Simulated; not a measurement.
# The false plateau in GW convergence: CsPbCl3 (Pm-3m)

Aim: vary empty bands and screening cutoff apart and together in G0W0 on CsPbCl3 (Pm-3m).

Program: an electronic-structure code. Level of theory: G0W0 on PBE, plane waves, PAW; PAW set soft_1. Results are calculated unless marked as measured.

This is a report of a sequence of runs, with most program output left out.

**1. The structure**

It takes space group Pm-3m (No. 221, cubic). The conventional cell has a = 5.605 Å, b = 5.605 Å, c = 5.605 Å, α = 90.00°, β = 90.00°, γ = 90.00°. Nearest to Cs lie 12 Cl at 3.96 Å. Nearest to Pb lie 6 Cl at 2.80 Å. Cl has 2 Pb at 2.80 Å and 4 Cs at 3.96 Å nearest. Farther neighbours and most contacts between anions are not listed.

Coordinates:

```cif
data_structure
_symmetry_space_group_name_H-M 'P 1'
_symmetry_Int_Tables_number 1
_cell_length_a 5.6050
_cell_length_b 5.6050
_cell_length_c 5.6050
_cell_angle_alpha 90.000
_cell_angle_beta 90.000
_cell_angle_gamma 90.000
_cell_volume 176.09
loop_
_atom_site_label
_atom_site_type_symbol
_atom_site_fract_x
_atom_site_fract_y
_atom_site_fract_z
_atom_site_occupancy
Cs1 Cs 0.00000 0.00000 0.00000 1
Pb2 Pb 0.50000 0.50000 0.50000 1
Cl3 Cl 0.50000 0.50000 0.00000 1
Cl4 Cl 0.00000 0.50000 0.50000 1
Cl5 Cl 0.50000 0.00000 0.50000 1
```

The cell and positions come from the Crystallography Open Database and are kept as given unless a step says otherwise. Spin-orbit coupling is left out unless a step names it.

**2. 141 empty bands, screening to 50 eV**

Now the one-shot GW correction: screening in the RPA, then the self-energy of the levels asked for. This step takes PAW set soft_1 files.

File input.yaml:

```yaml
crystal:
  lattice:
    - [5.605, 0.0, 0.0]
    - [0.0, 5.605, 0.0]
    - [0.0, 0.0, 5.605]
  atoms:
    - { symbol: Cs, position: [0.0, 0.0, 0.0] }
    - { symbol: Pb, position: [0.5, 0.5, 0.5] }
    - { symbol: Cl, position: [0.5, 0.5, 0.0] }
    - { symbol: Cl, position: [0.0, 0.5, 0.5] }
    - { symbol: Cl, position: [0.5, 0.0, 0.5] }
kpoints:
  mp_grid: { grid: [2, 2, 2] }
hamiltonian:
  xc: pbe
  pseudopotentials: { kind: paw, paw: { folder: soft_1 } }
scf:
  occupations: { method: fixed }
gw:
  n_empty_bands: 141
  ecut_chi: 50
  qp_bands: [v2, c2]
  qp_kpoints: band_edges
  screening: { model: contour_deformation }
```

On the command line:

```bash
dft run input.yaml --threads 2 --pin off --max-ram 92160MiB --backend cuda --events-out ev --progress --plain --runs-dir out --devices 1 --max-vram 13GiB
```

The job ended after 7.9 s (1 × NVIDIA H100 80GB HBM3 (shared by 6 runs) with 2 threads of AMD EPYC 7R13 (Zen 3), shared host; peak memory 1.1 GiB).

This step gave:

| Item | Value |
| --- | --- |
| bands summed | 163 |
| RPA ε∞ on this mesh (eigenvalues) | 7.698, 7.698, 7.698 |
| plane waves in the screening matrix | 147 |
| q-points in the mesh | 8 |
| G0W0 gap on the mesh | 2.788 eV |
| k of the valence top | -0.5, -0.5, -0.5 |
| k of the conduction bottom | -0.5, -0.5, -0.5 |
| starting gap on the mesh | 1.883 eV |
| Z at the valence top | 0.7594 |
| Z at the conduction bottom | 0.7809 |
| least direct G0W0 gap on the computed points | 2.788 eV |

The gap on the mesh goes from 1.88 eV to 2.79 eV, a correction of +0.91 eV. Between the two edge states, bare exchange in place of the xc potential would open the gap by 6.49 eV, and correlation takes back 5.58 eV.

**3. 734 empty bands, screening to 50 eV**

Edit input.yaml of step 2 so:

```diff
@@ -19,3 +19,3 @@
 gw:
-  n_empty_bands: 141
+  n_empty_bands: 734
   ecut_chi: 50
```

Run time: 9.5 s. Hardware: 1 × NVIDIA H100 80GB HBM3 (shared by 6 runs) with 2 threads; peak memory 1.4 GiB.

Numbers from this step:

```
bands summed                                 : 756
RPA ε∞ on this mesh (eigenvalues)            : 7.725, 7.725, 7.725
plane waves in the screening matrix          : 147
G0W0 gap on the mesh                         : 2.795 eV
k of the valence top                         : -0.5, -0.5, -0.5
k of the conduction bottom                   : -0.5, -0.5, -0.5
starting gap on the mesh                     : 1.883 eV
least direct G0W0 gap on the computed points : 2.795 eV
```

Against the run with 2×2×2 mesh, 141 empty bands, screening to 50 eV, PAW set soft_1 files, the gap moves by +0.007 eV.

**4. 399 empty bands, screening to 100 eV**

Another rung: the empty bands reach about as high as the screening cutoff, so the two stay in balance.

Edit input.yaml of step 3 so:

```diff
@@ -19,4 +19,4 @@
 gw:
-  n_empty_bands: 734
-  ecut_chi: 50
+  n_empty_bands: 399
+  ecut_chi: 100
   qp_bands: [v2, c2]
```

The job ended after 6.3 s (1 × NVIDIA H100 80GB HBM3 (shared by 6 runs) with 2 threads; peak memory 1.3 GiB; 5.7 s of CPU time).

The G0W0 gap on the mesh is 2.958 eV.

**5. 2077 empty bands, screening to 100 eV**

Edit input.yaml of step 4 so:

```diff
@@ -19,3 +19,3 @@
 gw:
-  n_empty_bands: 399
+  n_empty_bands: 2077
   ecut_chi: 100
```

It took 54 s on 1 × NVIDIA H100 80GB HBM3 (shared by 6 runs) with 2 threads; peak memory 2.5 GiB.

The G0W0 gap on the mesh is 3.018 eV.

**6. 141 empty bands, screening to 150 eV**

Edit input.yaml of step 5 so:

```diff
@@ -19,4 +19,4 @@
 gw:
-  n_empty_bands: 2077
-  ecut_chi: 100
+  n_empty_bands: 141
+  ecut_chi: 150
   qp_bands: [v2, c2]
```

Elapsed: 5.8 s, on 1 × NVIDIA H100 80GB HBM3 (shared by 6 runs) with 2 threads; peak memory 1.4 GiB.

The G0W0 gap on the mesh is 2.938 eV.

**7. 734 empty bands, screening to 150 eV**

Edit input.yaml of step 6 so:

```diff
@@ -19,3 +19,3 @@
 gw:
-  n_empty_bands: 141
+  n_empty_bands: 734
   ecut_chi: 150
```

It took 10 s on 1 × NVIDIA H100 80GB HBM3 (shared by 6 runs) with 2 threads; peak memory 1.7 GiB; 9.8 s of CPU time.

The G0W0 gap on the mesh is 3.108 eV.

**8. 1304 empty bands, screening to 220 eV**

Edit input.yaml of step 7 so:

```diff
@@ -19,4 +19,4 @@
 gw:
-  n_empty_bands: 734
-  ecut_chi: 150
+  n_empty_bands: 1304
+  ecut_chi: 220
   qp_bands: [v2, c2]
```

Run time: 17 s. Hardware: 1 × NVIDIA H100 80GB HBM3 (shared by 6 runs) with 2 threads; peak memory 2.5 GiB.

The G0W0 gap on the mesh is 3.231 eV.

**9. 399 empty bands, screening to 300 eV**

Edit input.yaml of step 8 so:

```diff
@@ -19,4 +19,4 @@
 gw:
-  n_empty_bands: 1304
-  ecut_chi: 220
+  n_empty_bands: 399
+  ecut_chi: 300
   qp_bands: [v2, c2]
```

Wall time 12 s (1 × NVIDIA H100 80GB HBM3 (shared by 6 runs) with 2 threads); peak memory 3.4 GiB.

The G0W0 gap on the mesh is 3.056 eV.

**10. The grid**

Start PBE, 2×2×2 mesh. Times are wall times on 1 × NVIDIA H100 80GB HBM3 (shared by 6 runs) with 2 threads of AMD EPYC 7R13 (Zen 3), shared host, good to a factor of about two.

```csv
cutoff (eV),plane waves at q = 0,bands summed,gap (eV),Σc valence (eV),Σc conduction (eV),time
50,147,163,2.788,2.16,-3.42,7.9 s
50,147,756,2.795,1.92,-3.65,9.5 s
100,389,421,2.958,1.74,-3.67,6.3 s
100,389,2099,3.018,1.57,-3.78,54 s
150,739,163,2.938,2.04,-3.39,5.8 s
150,739,756,3.108,1.48,-3.78,10 s
220,1309,1326,3.231,1.30,-3.83,17 s
300,2103,421,3.056,1.63,-3.68,12 s
```

**11. Summary of results**

```
163 bands, 50 eV                   : 2.788 eV
756 bands, 50 eV                   : 2.795 eV
421 bands, 100 eV                  : 2.958 eV
2099 bands, 100 eV                 : 3.018 eV
163 bands, 150 eV                  : 2.938 eV
756 bands, 150 eV                  : 3.108 eV
1326 bands, 220 eV                 : 3.231 eV
421 bands, 300 eV                  : 3.056 eV
estimated limit along the diagonal : 3.39 eV
mesh and start                     : 2×2×2, PBE
```

**Reading.** At 50 eV, going from 163 to 756 bands moves the gap by +0.01 eV. At 100 eV, going from 421 to 2099 bands moves the gap by +0.06 eV. At 150 eV, going from 163 to 756 bands moves the gap by +0.17 eV. At 163 bands, raising the cutoff from 50 to 150 eV moves it by +0.15 eV. At 756 bands, raising the cutoff from 50 to 150 eV moves it by +0.31 eV. At 421 bands, raising the cutoff from 100 to 300 eV moves it by +0.10 eV. Along the diagonal, where both rise together, the two highest rungs point to 3.39 eV. Gaps are over the mesh's points; an edge off the mesh would be missed. A low cutoff hides what high bands add, so a band series at one cutoff can look settled before the gap is. The 2×2×2 mesh is coarse for this cell (its supercell is 11 Å along the shortest edge). The RPA ε∞ on it, from the PBE start, is 7.58; such meshes misread the long-range screening, most where the gap is narrow. Where an edge is built on 6p states of lead, bismuth or thallium, scalar-relativistic gaps usually stand too wide, by a few tenths to over one eV. This is the ideal cubic cell; many perovskites, halides above all, are cubic only on average, and local tilts or off-centring can widen the gap. The many-body steps are scalar-relativistic: spin-orbit coupling is not in them.

[Paths, hosts, dates, memory and timing lines, banners, echoed tables and standing remarks are left out of the program output.]

[Logs are printed without paths, hosts, clocks, repeated set-up lines and the standing remarks that a program may print on its own settings, such as how far it seeks lower states.]

[Runs of the session that timed out or met a known fault of the program may be left out.]

[Cells called generated may have been cut or substituted from an entry of the Crystallography Open Database or the Materials Project.]

[Hosts, paths, dates, database ids (printed as entryN), source tags and the programs' standing remarks are cut or masked in the printed files.]
